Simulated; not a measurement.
**Collinear magnetic orders of GdB2**

A self-consistent run ends on one state, which hangs on the start. Several orders of GdB2 are therefore started and their energies compared.

Method: PBEsol with U = 3.6 eV on Gd f; plane-wave spin-polarised DFT, collinear, default PAW files, self-consistent single point.

## Step 1: Starting point

It takes space group P6/mmm (No. 191, hexagonal). Conventional cell: a = 3.315 Å, b = 3.315 Å, c = 3.936 Å, α = 90.00°, β = 90.00°, γ = 120.00°. Nearest to Gd lie 12 B at 2.75 Å. B has 3 B at 1.91 Å and 6 Gd at 2.75 Å nearest. Farther neighbours are not listed.

Structure file:

```cif
data_structure
_symmetry_space_group_name_H-M 'P6/mmm'
_symmetry_Int_Tables_number 191
_cell_length_a 3.3150
_cell_length_b 3.3150
_cell_length_c 3.9360
_cell_angle_alpha 90.000
_cell_angle_beta 90.000
_cell_angle_gamma 120.000
_cell_volume 37.46
loop_
_atom_site_label
_atom_site_type_symbol
_atom_site_symmetry_multiplicity
_atom_site_Wyckoff_symbol
_atom_site_fract_x
_atom_site_fract_y
_atom_site_fract_z
_atom_site_occupancy
Gd1 Gd 1 a 0.00000 0.00000 0.00000 1
B1 B 2 d 0.33333 0.66667 0.50000 1
```

## Step 2: Run 1 (ferro +)

The first start has every moment pointing the same way.

Contents of input.yaml:

```yaml
crystal:
  lattice:
    - [3.315, 0.0, 0.0]
    - [-1.6575, 2.8708742135, 0.0]
    - [0.0, 0.0, 3.936]
  atoms:
    - { symbol: Gd, position: [0.0, 0.0, 0.0], spin: 7.0 }
    - { symbol: B, position: [0.3333333333, 0.6666666667, 0.5] }
    - { symbol: B, position: [0.6666666667, 0.3333333333, 0.5] }
magnetization:
  spin_polarized: true
kpoints:
  mp_grid: { grid: [12, 12, 8] }
hamiltonian:
  xc: pbesol
  hubbard: { sites: [{ species: Gd, l: f, u_eff: 3.6 }] }
scf:
  occupations: { method: fermi_dirac, width: 0.15 }
  lower_state_search: "off"
checkpoint:
  write: ground.run
  compress: false
  write_wavefunctions: false
  write_every: 100000
output:
  write_density: true
  write_potential: true
  elf: true
  volumetric_format: npy
```

Command:

```sh
> dft run input.yaml --threads 2 --pin off --max-ram 5120MiB --backend cpu --events-out ev --progress --plain --runs-dir out
```

Numbers of over 12 decimals in the logs are rounded to 6 here.

Output:

```text
Gd: projections on atomic orbitals take those of the free atom [Kr 4d10] 4f7 5s2 5p6 5d1 6s2, of charge +0.00 (hamiltonian.pseudopotentials.projection_atoms); the dataset's partial waves leave at most 2.5e-4 of an orbital's norm unspanned inside its sphere
B: projections on atomic orbitals take those of the free atom [He] 2s2 2p1, of charge +0.00 (hamiltonian.pseudopotentials.projection_atoms); the dataset's partial waves leave at most 3.0e-9 of an orbital's norm unspanned inside its sphere
Engine: dft, aarch64-unknown-linux-gnu
Pseudopotentials: kind: paw
Pseudopotential: Gd, paw, valence charge 18, recommended cutoff 420 eV (normal), Gd.paw
Pseudopotential: B, paw, valence charge 3, recommended cutoff 420 eV (normal), B.paw
Functional definition: PBEsol
  exchange = pbesol_x
  correlation = pbesol_c
Crystal: 3 atoms, lattice volume = 37.459 Å³
Basis set: ecut = 420 eV, 733 PW (Γ)
Bands: 20, of which v1, the nominal top of the filled ones, is band 12 counted from 1 (11 counted from 0)
Symmetry: 24 space group operations
Space group: P6/mmm (ITA 191), of the structure as read, at distance tolerance 3.3e-5 Å
Magnetic group: BNS 191.233 (UNI 1463), of the structure as read, at distance tolerance 3.3e-5 Å
k-points: 95 of 1152
Non-local potential: Gd, projectors of the file, l = 0: 3, l = 1: 2, l = 2: 2, l = 3: 3
Non-local potential: B, projectors of the file, l = 0: 2, l = 1: 2, l = 2: 1
PAW form: soft (Blöchl's): semilocal exchange-correlation on the pseudo side does not see the compensation charge
PAW frozen core: Gd, regenerated for the run's functional, and the local potential with it (the file was generated under x = pbe(κ = 0.804, μ = 0.219515), c = pbe(β = 0.066725))
PAW frozen core: B, regenerated for the run's functional, and the local potential with it (the file was generated under x = pbe(κ = 0.804, μ = 0.219515), c = pbe(β = 0.066725))
PAW one-centre angular grid: Gd, 590 points (default); XC on 64 Gauss nodes
PAW one-centre angular grid: B, 110 points (default); XC on 64 Gauss nodes
Initial density: superposition of atomic densities (chi_scale 0.1, normalization cell, long waves kept (reshape's long-wave potential 0.00 eV rms))
Starting moments: Σ|m| = 7 μB on 1 of 3 sites
Initial wavefunctions: pseudopotential atomic-orbital guess
Functional: x = pbesol(κ = 0.804, μ = 0.123457), c = pbesol(β = 0.046)
SCF iter   1: F=—  HF=-9533.569606 eV  |F-HF|=—  |Δ(HF+E_count)|=         —  Δρ=2.87e-1 (↑1.89e-1 ↓2.87e-1)  dr2=6.14e0  dr2_m=1.91e1  M=7.369 μB ∫|m|=7.437 μB  β_m=1.00  ethr=3.10e-3  ⟨swp⟩=5.1  Hψ=16923  notcnv=0
preconditioner: auto → none  [metal: Δε(μ)=0.019 eV  Ē_g=12.548 eV  σ=0.150 eV  W_gap=0.03  n_scr=8 (ndim 8)  ℏωp=28.5 eV  f_vac=0.000  D(μ)=1.01/eV (n_scr^D=8)  sad-step TF]
SCF iter   2: F=—  HF=-9529.439655 eV  |F-HF|=—  |Δ(HF+E_count)|=    4.13e0  Δρ=5.36e-2 (↑2.20e-2 ↓5.36e-2)  dr2=1.79e0  dr2_m=3.10e-1  M=7.335 μB ∫|m|=7.416 μB  β_m=1.00  ethr=3.10e-3  ⟨swp⟩=3.0  Hψ=9992  notcnv=0  defer=260
SCF iter   3: F=—  HF=-9531.463942 eV  |F-HF|=—  |Δ(HF+E_count)|=    2.02e0  Δρ=1.13e-2 (↑8.86e-3 ↓1.13e-2)  dr2=1.71e-1  dr2_m=1.36e-3  M=7.319 μB ∫|m|=7.396 μB  β_m=1.00  ethr=3.10e-3  ⟨swp⟩=3.3  Hψ=7898  notcnv=0  defer=258
SCF iter   4: F=—  HF=-9533.143521 eV  |F-HF|=—  |Δ(HF+E_count)|=    1.68e0  Δρ=4.96e-3 (↑4.96e-3 ↓3.90e-3)  dr2=2.20e-2  dr2_m=7.94e-4  M=7.308 μB ∫|m|=7.383 μB  β_m=0.30  ethr=7.11e-4  ⟨swp⟩=2.6  Hψ=8115  notcnv=0  defer=26
SCF iter   5: F=—  HF=-9533.995481 eV  |F-HF|=—  |Δ(HF+E_count)|=   8.52e-1  Δρ=2.38e-3 (↑2.09e-3 ↓2.38e-3)  dr2=1.49e-3  dr2_m=1.50e-3  M=7.301 μB ∫|m|=7.374 μB  β_m=1.00  ethr=9.18e-5  ⟨swp⟩=2.5  Hψ=7806  notcnv=0  defer=18
SCF iter   6: F=—  HF=-9534.417806 eV  |F-HF|=—  |Δ(HF+E_count)|=   4.22e-1  Δρ=1.64e-3 (↑1.10e-3 ↓1.64e-3)  dr2=1.38e-3  dr2_m=1.16e-4  M=7.297 μB ∫|m|=7.369 μB  β_m=1.00  ethr=6.19e-6  ⟨swp⟩=2.1  Hψ=6965  notcnv=0  defer=18
SCF iter   7: F=—  HF=-9534.620872 eV  |F-HF|=—  |Δ(HF+E_count)|=   2.03e-1  Δρ=8.83e-4 (↑5.89e-4 ↓8.83e-4)  dr2=4.48e-4  dr2_m=4.11e-5  M=7.292 μB ∫|m|=7.362 μB  β_m=1.00  ethr=5.74e-6  ⟨swp⟩=2.1  Hψ=7698  notcnv=0  defer=14
SCF iter   8: F=—  HF=-9534.718935 eV  |F-HF|=—  |Δ(HF+E_count)|=   9.81e-2  Δρ=5.00e-4 (↑4.91e-4 ↓5.00e-4)  dr2=2.27e-4  dr2_m=1.85e-5  M=7.289 μB ∫|m|=7.358 μB  β_m=1.00  ethr=1.87e-6  ⟨swp⟩=2.0  Hψ=6820  notcnv=0  defer=14
SCF iter   9: F=—  HF=-9534.765847 eV  |F-HF|=—  |Δ(HF+E_count)|=   4.69e-2  Δρ=2.24e-4 (↑2.15e-4 ↓2.24e-4)  dr2=1.55e-6  dr2_m=1.57e-5  M=7.286 μB ∫|m|=7.356 μB  β_m=0.30  ethr=9.44e-7  ⟨swp⟩=2.0  Hψ=6853  notcnv=0  defer=14
Mixer restart at iter 9: flushing history
spin-set hold released at iteration 9 (settled: charge residual and site-moment steps within their bounds): the magnetisation degrees of freedom join the quasi-Newton model from the next iteration; the mixer history was flushed
SCF iter  10: F=—  HF=-9534.788849 eV  |F-HF|=—  |Δ(HF+E_count)|=   2.30e-2  Δρ=3.47e-4 (↑2.39e-4 ↓3.47e-4)  dr2=6.36e-6  dr2_m=2.83e-5  M=7.285 μB ∫|m|=7.354 μB  β_m=0.65  ethr=6.47e-9  ⟨swp⟩=3.0  Hψ=8389  notcnv=0  defer=14
SCF iter  11: F=—  HF=-9534.811970 eV  |F-HF|=—  |Δ(HF+E_count)|=   2.31e-2  Δρ=6.12e-4 (↑6.12e-4 ↓9.31e-5)  dr2=1.13e-4  dr2_m=3.80e-5  M=7.282 μB ∫|m|=7.351 μB  β_m=0.61  ethr=6.47e-9  ⟨swp⟩=3.9  Hψ=10879  notcnv=0  defer=14
SCF iter  12: F=—  HF=-9534.811933 eV  |F-HF|=—  |Δ(HF+E_count)|=   3.70e-5  Δρ=1.94e-4 (↑9.06e-5 ↓1.94e-4)  dr2=4.40e-5  dr2_m=2.79e-6  M=7.282 μB ∫|m|=7.351 μB  β_m=0.54  ethr=6.47e-9  ⟨swp⟩=3.7  Hψ=8798  notcnv=0  defer=14
SCF iter  13: F=—  HF=-9534.811920 eV  |F-HF|=—  |Δ(HF+E_count)|=   1.31e-5  Δρ=7.80e-5 (↑3.98e-5 ↓7.80e-5)  dr2=1.14e-6  dr2_m=1.08e-6  M=7.282 μB ∫|m|=7.351 μB  β_m=0.62  ethr=6.47e-9  ⟨swp⟩=3.1  Hψ=7409  notcnv=0  defer=14
SCF iter  14: F=—  HF=-9534.811921 eV  |F-HF|=—  |Δ(HF+E_count)|=   5.91e-7  Δρ=3.78e-5 (↑3.78e-5 ↓3.11e-5)  dr2=1.40e-6  dr2_m=2.77e-7  M=7.282 μB ∫|m|=7.351 μB  β_m=0.58  ethr=4.76e-9  ⟨swp⟩=2.0  Hψ=6136  notcnv=0  defer=14
SCF iter  15: F=-9534.811921 eV  HF=-9534.811921 eV  |F-HF|=7.61e-9  |Δ(HF+E_count)|=   2.16e-7  Δρ=5.79e-6 (↑5.78e-6 ↓5.79e-6)  dr2=2.05e-8  dr2_m=9.31e-9  M=7.282 μB ∫|m|=7.351 μB  ethr=4.17e-10  ⟨swp⟩=3.0  Hψ=14770  notcnv=0
the search or the solves at the SCF's close seem to have found levels that the self-consistency loop had missed (the run counts 1). By its estimate they hold under 1e-12 electrons; where the run keeps them, the occupations were computed again with them
SCF 1 converged in 15 iterations: F = -9534.811921 eV  dr2 = 2.05e-8
  greatest PAW one-centre occupation: 0.999 electrons in one spin orbital (limit 2), on the Gd atom at site 0 (counted from 0), in its partial waves of l = 0
SCF converged after 15 iterations
Magnetization: 7.2817 μB (15.6408 up, 8.3592 down)
Absolute magnetization: 7.3506 μB (∫|ρ↑−ρ↓|, with the PAW one-centre terms)
Spin contamination: 0.0373 ħ² per cell (⟨S²⟩ above its minimum at these occupations)
Per-site moments (μB) at R_I (Å): [(7.038516, 1.132393), (-0.011578, 0.789490), (-0.011578, 0.789490)]
Free energy (F): -9534.811921 eV
Harris-Foulkes:  -9534.811921 eV  (|F-HF|=7.61e-9)
Internal energy: -9534.718275 eV  (E = F + TS)
E sigma→0 (E₀):  -9534.765098 eV
Entropy (-TS):   -0.093645 eV (-31.215 meV/atom)
Fermi energy:    14.051852 eV
--- Per-component energies (eV) ---
  E_band       = 59.360860
  E_kinetic    = 503.477854
  E_local      = -1930.219943  (includes V_loc(G=0)·N_el)
  E_nonlocal   = 308.326906
  E_hartree    = 814.912276
  E_xc         = -298.230589
  E_vxc        = -332.078828  (∫ρ·V_xc dr)
  E_hubbard    = 0.099322  (on-site DFT+U / exact-exchange correction)
  E_vhub       = -12.442250  (the Hubbard potential's part of the band-sum identity)
  E_paw        = -6494.846792  (= ΣΔE_a)
  E_vpaw       = -107.524722  (= ΣTr[D̂ρ^β])
  E_aug_tail   = -0.000007  (compensation charges beyond the density's cutoff)
  E_ewald      = -2438.927894
  E_core_change = 0.690593  (= ΣΔE_core)
  E_smearing   = -0.093645  (= −TS)
  E_closure    = 0.000000  (closes the sum)
  Σ components = -9534.811921   (vs F -9534.811921, Δ=0.00e0)
--- Band table (eV; the first three rows and the last of 190) ---
  k-point 0 ↑: bands = [... 8 lower, 8.6722, 8.7109, 8.7109, 8.8157, 12.7663, 13.0943, 13.2684, 13.2684, ... 4 higher]
  k-point 1 ↑: bands = [... 8 lower, 8.6630, 8.7170, 8.7170, 8.8157, 11.7012, 13.3982, 13.3982, 14.0831, ... 4 higher]
  k-point 2 ↑: bands = [... 8 lower, 8.6413, 8.7321, 8.7321, 8.8158, 10.4655, 13.7666, 13.7666, 15.1550, ... 4 higher]
  k-point 94 ↓: bands = [... 8 lower, 13.8744, 17.2072, 17.3783, 17.3783, 17.4841, 17.4841, 17.5159, 17.6181, ... 4 higher]
Occupation matrices written to <dir>
```

The job ended after 9.9 s (2 threads of Arm Neoverse V1, shared host; peak memory 0.42 GiB; 18 s of CPU time).

The column dr2 measures how far the density is from self-consistency, as an energy; F and HF (Harris–Foulkes) agree once it is small.

Site moment by atom:

```csv
atom,site moment (μB)
Gd1,7.04
B2,-0.01
B3,-0.01
```

The run ends ferromagnetic, with moments up to 7.04 μB.

Spin density in the ab plane at fractional z = 0.500, with atoms of B within 0.2 Å of it.

Values in units of 1e-2 e/Å³, 14 rows by 14 columns, each cell a mean:
```
 0.8  0.7  0.5  0.2 -0.2 -0.8 -1.2 -1.2 -0.7 -0.1  0.3  0.6  0.8  0.8
 0.7  0.5  0.3  0.0 -0.5 -1.1 -1.3 -1.0 -0.5  0.0  0.4  0.6  0.7  0.8
 0.4  0.3  0.0 -0.4 -0.7 -1.0 -1.0 -0.8 -0.4  0.0  0.3  0.5  0.6  0.6
 0.1 -0.2 -0.5 -0.7 -0.6 -0.6 -0.7 -0.7 -0.5 -0.1  0.1  0.3  0.4  0.3
-0.4 -0.7 -1.0 -0.9 -0.5 -0.5 -0.9 -1.0 -0.7 -0.4 -0.1  0.0  0.0 -0.1
-1.0 -1.2 -1.3 -0.9 -0.7 -1.0 -1.3 -1.2 -1.0 -0.7 -0.5 -0.4 -0.5 -0.7
-1.2 -1.2 -1.0 -0.8 -0.8 -1.1 -1.2 -1.3 -1.2 -1.0 -0.7 -0.8 -1.0 -1.2
-1.0 -0.8 -0.6 -0.4 -0.6 -0.8 -1.0 -1.2 -1.3 -0.9 -0.7 -1.0 -1.3 -1.2
-0.5 -0.2 -0.1 -0.1 -0.2 -0.5 -0.8 -1.1 -1.0 -0.5 -0.6 -1.0 -1.1 -0.8
 0.1  0.2  0.3  0.2  0.0 -0.2 -0.6 -0.8 -0.7 -0.5 -0.6 -0.7 -0.5 -0.2
 0.5  0.5  0.5  0.4  0.2 -0.1 -0.4 -0.8 -0.9 -0.9 -0.7 -0.4  0.0  0.2
 0.7  0.7  0.7  0.5  0.3 -0.1 -0.6 -1.0 -1.3 -1.0 -0.5  0.0  0.3  0.5
 0.8  0.8  0.7  0.5  0.2 -0.2 -0.8 -1.2 -1.2 -0.7 -0.2  0.3  0.5  0.7
 0.9  0.8  0.7  0.5  0.1 -0.5 -1.0 -1.2 -1.0 -0.4  0.1  0.4  0.7  0.8
```
Columns run along a (3.3 Å), rows up along b (3.3 Å). Atoms in or near the plane, at fractional coordinates: B at (0.33, 0.67), B at (0.67, 0.33).

Valence density in the ab plane at fractional z = 0.500, with atoms of B within 0.2 Å of it. It is the smooth field of the valence electrons, not physical close to the nuclei.

Ten even steps from '0' (0.09 e/Å³) to '9' (0.73 e/Å³):
```
00012468986421000
00124689986421000
11246899986421100
22468877886422111
34688535886432222
56897337986544444
78997579987666666
89998899988888888
88888888899988999
76666667899757998
54444456897337986
32222346885358864
21112246887788642
10011246899986421
00001246899864210
00001246898642100
00012357887532100
```
Columns run along a (3.3 Å), rows up along b (3.3 Å). Atoms in or near the plane, at fractional coordinates: B at (0.33, 0.67), B at (0.67, 0.33).

ELF in the ab plane at fractional z = 0.500, with atoms of B within 0.2 Å of it. It is the smooth field of the valence electrons, not physical close to the nuclei.

Values, 14 rows by 14 columns, each cell a mean:
```
0.12 0.19 0.32 0.50 0.68 0.80 0.84 0.84 0.79 0.66 0.48 0.30 0.17 0.11
0.21 0.32 0.45 0.57 0.62 0.64 0.65 0.66 0.65 0.58 0.44 0.30 0.20 0.17
0.38 0.49 0.56 0.52 0.37 0.25 0.27 0.41 0.55 0.57 0.48 0.37 0.30 0.30
0.59 0.65 0.60 0.35 0.09 0.03 0.10 0.38 0.62 0.65 0.58 0.48 0.44 0.48
0.76 0.77 0.59 0.20 0.02 0.03 0.24 0.61 0.77 0.75 0.65 0.57 0.58 0.66
0.86 0.82 0.59 0.20 0.07 0.25 0.62 0.83 0.85 0.77 0.62 0.55 0.65 0.79
0.88 0.82 0.61 0.35 0.34 0.63 0.83 0.88 0.83 0.61 0.38 0.41 0.66 0.84
0.86 0.78 0.63 0.53 0.62 0.79 0.86 0.83 0.62 0.24 0.10 0.27 0.65 0.84
0.77 0.68 0.59 0.58 0.68 0.78 0.79 0.63 0.25 0.03 0.03 0.25 0.64 0.80
0.60 0.51 0.47 0.51 0.61 0.68 0.62 0.34 0.07 0.02 0.09 0.37 0.62 0.68
0.39 0.32 0.33 0.40 0.51 0.58 0.53 0.35 0.20 0.20 0.35 0.52 0.57 0.50
0.21 0.19 0.22 0.33 0.47 0.59 0.63 0.61 0.59 0.59 0.60 0.56 0.45 0.32
0.12 0.12 0.19 0.32 0.51 0.68 0.78 0.82 0.82 0.77 0.65 0.49 0.32 0.19
0.09 0.12 0.21 0.39 0.60 0.77 0.86 0.88 0.86 0.76 0.59 0.38 0.21 0.12
```
Columns run along a (3.3 Å), rows up along b (3.3 Å). Atoms in or near the plane, at fractional coordinates: B at (0.33, 0.67), B at (0.67, 0.33).

## Step 3: Run 2 (antiferro q=(0,1/2,1/2) +−)

Wavevectors q are in fractions of the reciprocal vectors of the first cell as typed.

Now an order with opposed moments, at the same cutoff and smearing.

The cell is doubled to 6 atoms to hold this order.

input.yaml, the sections that differ from step 2:

```yaml
crystal:
  lattice:
    - [3.315, 0.0, 0.0]
    - [-3.315, 5.741748427, 0.0]
    - [-1.6575, 2.8708742135, 3.936]
  atoms:
    - { symbol: Gd, position: [0.0, 0.0, 0.0], spin: 7.0 }
    - { symbol: Gd, position: [0.0, 0.5, 0.0], spin: -7.0 }
    - { symbol: B, position: [0.3333333333, 0.0833333333, 0.5] }
    - { symbol: B, position: [0.3333333333, 0.5833333333, 0.5] }
    - { symbol: B, position: [0.6666666667, 0.9166666666, 0.5] }
    - { symbol: B, position: [0.6666666667, 0.4166666666, 0.5] }
kpoints:
  mp_grid: { grid: [11, 11, 11] }
# magnetization, hamiltonian, scf, checkpoint: as in step 2
# output: removed
```

Output:

```text
[...]
band count auto-derived: 39, from the close of a first SCF at 38 (N_el = 48.0; filled up to band 24; 38 by the electrons, moments and atoms)
[...]
Crystal: 6 atoms, lattice volume = 74.917 Å³
Basis set: ecut = 420 eV, 1453 PW (Γ)
Bands: 38, of which v1, the nominal top of the filled ones, is band 24 counted from 1 (23 counted from 0)
Symmetry: 8 space group operations
[...]
k-points: 216 of 1331
[...]
Starting moments: Σ|m| = 14 μB on 2 of 6 sites
Starting magnetic order: antiferromagnet; a translation exchanges its spin sublattices: spin-degenerate at every k-point
[...]
the translation (0, 0.5, 0) carries every atom to within crystal.symmetry.tolerance of an atom of its element with the starting moment reversed, but both spin channels are solved: the dense FFT box has an odd point count along it
SCF iter   1: F=—  HF=-19067.353329 eV  |F-HF|=—  |Δ(HF+E_count)|=         —  Δρ=2.42e-1 (↑2.42e-1 ↓2.42e-1)  dr2=1.27e1  dr2_m=3.79e1  M=0.000 μB ∫|m|=14.327 μB  β_m=1.00  ethr=3.10e-3  ⟨swp⟩=5.5  Hψ=68070  notcnv=0  defer=498
[...]
spin=Collinear: Kerker preconditioning applied to the charge; magnetization (m = ρ↑ − ρ↓) channel mixes plain (no charge-response kernel on spin).
SCF iter   2: F=—  HF=-19059.037396 eV  |F-HF|=—  |Δ(HF+E_count)|=    8.32e0  Δρ=4.14e-2 (↑4.14e-2 ↓4.14e-2)  dr2=3.57e0  dr2_m=6.55e-1  M=-0.000 μB ∫|m|=14.417 μB  β_m=1.00  ethr=3.10e-3  ⟨swp⟩=4.5  Hψ=42337  notcnv=0  defer=1402
[...]
SCF iter   5: F=—  HF=-19067.968171 eV  |F-HF|=—  |Δ(HF+E_count)|=    1.81e0  Δρ=2.51e-3 (↑2.51e-3 ↓2.51e-3)  dr2=9.37e-3  dr2_m=4.72e-4  M=0.000 μB ∫|m|=14.379 μB  β_m=0.30  ethr=5.65e-5  ⟨swp⟩=2.9  Hψ=33802  notcnv=0  defer=226
[...]
spin-set hold released at iteration 5 (site moments contracting): the magnetisation degrees of freedom join the quasi-Newton model from the next iteration; the mixer history was flushed
SCF iter   6: F=—  HF=-19068.790849 eV  |F-HF|=—  |Δ(HF+E_count)|=   8.23e-1  Δρ=2.42e-3 (↑2.42e-3 ↓2.42e-3)  dr2=6.82e-3  dr2_m=1.05e-3  M=0.000 μB ∫|m|=14.374 μB  β_m=0.65  ethr=1.95e-5  ⟨swp⟩=2.2  Hψ=31672  notcnv=0  defer=226
[...]
SCF iter  12: F=-19069.598720 eV  HF=-19069.598720 eV  |F-HF|=4.75e-9  |Δ(HF+E_count)|=   4.34e-8  Δρ=1.62e-6 (↑1.59e-6 ↓1.62e-6)  dr2=7.69e-9  dr2_m=4.76e-10  M=0.000 μB ∫|m|=14.367 μB  ethr=2.08e-10  ⟨swp⟩=9.1  Hψ=66116  notcnv=0
SCF 1, on 38 bands, converged in 12 iterations: F = -19069.598720 eV; the run's SCF on all bands comes behind
[...]
The result of the SCF on 38 bands, without forces or a stress, told ahead of the SCF on all bands, whose result is the run's:
SCF converged after 12 iterations
Magnetization: 0.0000 μB (24.0000 up, 24.0000 down)
Absolute magnetization: 14.3672 μB (∫|ρ↑−ρ↓|, with the PAW one-centre terms)
[...]
Per-site moments (μB) at R_I (Å): [(6.992787, 1.132393), (-6.992787, 1.132393), (-2.4957814643789665e-9, 0.789490), (-2.4957813663387567e-9, 0.789490), (-2.495781832158762e-9, 0.789490), (-2.4957812579316734e-9, 0.789490)]
Free energy (F): -19069.598720 eV
[...]
Internal energy: -19069.403815 eV  (E = F + TS)
E sigma→0 (E₀):  -19069.501267 eV
Entropy (-TS):   -0.194905 eV (-32.484 meV/atom)
Fermi energy:    14.012499 eV
[...]
--- Band table (eV; the first three rows and the last of 432) ---
  k-point 0 ↑: bands = [... 20 lower, 13.1212, 13.1940, 13.3763, 13.3971, 14.1377, 17.0729, 17.1334, 17.3149, ... 10 higher]
  k-point 1 ↑: bands = [... 20 lower, 12.3011, 13.4342, 13.4519, 13.9556, 13.9870, 16.9971, 17.0705, 17.3092, ... 10 higher]
  k-point 2 ↑: bands = [... 20 lower, 12.4840, 13.4661, 13.6015, 13.6146, 14.7810, 16.6282, 17.0667, 17.2869, ... 10 higher]
  k-point 215 ↓: bands = [... 20 lower, 11.1268, 12.2025, 13.2500, 13.3990, 15.1285, 15.9131, 16.3822, 17.3541, ... 10 higher]
Bands: 39, of which v1, the nominal top of the filled ones, is band 24 counted from 1 (23 counted from 0)
[...]
Starting moments: Σ|m| = 14 μB on 2 of 6 sites; this step starts from the density that it was given
[...]
iter 1 solved again at ethr=2.91e-8 eV; its pass at ethr=3.10e-3 eV (dr2=1.39e-5 eV) is discarded
[...]
SCF iter   2: F=-19069.598720 eV  HF=-19069.598720 eV  |F-HF|=2.69e-9  |Δ(HF+E_count)|=   5.25e-9  Δρ=1.29e-6 (↑1.29e-6 ↓1.29e-6)  dr2=5.61e-9  dr2_m=2.05e-10  M=0.000 μB ∫|m|=14.367 μB  ethr=1.60e-11  ⟨swp⟩=7.7  Hψ=68420  notcnv=0
SCF 2 converged in 2 iterations: F = -19069.598720 eV  dr2 = 5.61e-9
[...]
SCF converged after 14 iterations (12 of them on 38 bands)
Magnetization: 0.0000 μB (24.0000 up, 24.0000 down)
Absolute magnetization: 14.3672 μB (∫|ρ↑−ρ↓|, with the PAW one-centre terms)
[...]
Per-site moments (μB) at R_I (Å): [(6.992788, 1.132393), (-6.992788, 1.132393), (4.924775566294294e-10, 0.789490), (4.924772401112507e-10, 0.789490), (4.924773886962244e-10, 0.789490), (4.92477249563889e-10, 0.789490)]
Free energy (F): -19069.598720 eV
[...]
Internal energy: -19069.403815 eV  (E = F + TS)
E sigma→0 (E₀):  -19069.501267 eV
Entropy (-TS):   -0.194905 eV (-32.484 meV/atom)
Fermi energy:    14.012499 eV
[...]
--- Band table (eV; the first three rows and the last of 432) ---
  k-point 0 ↑: bands = [... 20 lower, 13.1212, 13.1940, 13.3763, 13.3971, 14.1377, 17.0729, 17.1334, 17.3149, ... 11 higher]
  k-point 1 ↑: bands = [... 20 lower, 12.3011, 13.4342, 13.4519, 13.9556, 13.9870, 16.9971, 17.0705, 17.3091, ... 11 higher]
  k-point 2 ↑: bands = [... 20 lower, 12.4840, 13.4661, 13.6015, 13.6146, 14.7810, 16.6282, 17.0667, 17.2869, ... 11 higher]
  k-point 215 ↓: bands = [... 20 lower, 11.1268, 12.2025, 13.2500, 13.3990, 15.1285, 15.9131, 16.3822, 17.3541, ... 11 higher]
Occupation matrices written to <dir>
```

The job ended after 97 s (2 threads; peak memory 1.3 GiB).

Site moment by atom:

```csv
atom,site moment (μB)
Gd1,6.99
Gd2,-6.99
B3,0.00
B4,0.00
B5,0.00
B6,0.00
```

The run ends antiferromagnetic, with moments up to 6.99 μB, 4.19 meV an atom above the first run in free energy.

(Part 1 of 2 ends here.)

[Logs and program files are shortened in this print: banners, set-up blocks, solver, clock and traceback lines can be left out without a mark of their own.]

[Logs are printed without paths, hosts, clocks, repeated set-up lines and the standing remarks that a program may print on its own settings, such as how far it seeks lower states.]

[Hosts, paths, dates, database ids (printed as entryN), source tags and the programs' standing remarks are cut or masked in the printed files.]

[Where a cell is said to come from a database of computed structures, the database is the Materials Project.]
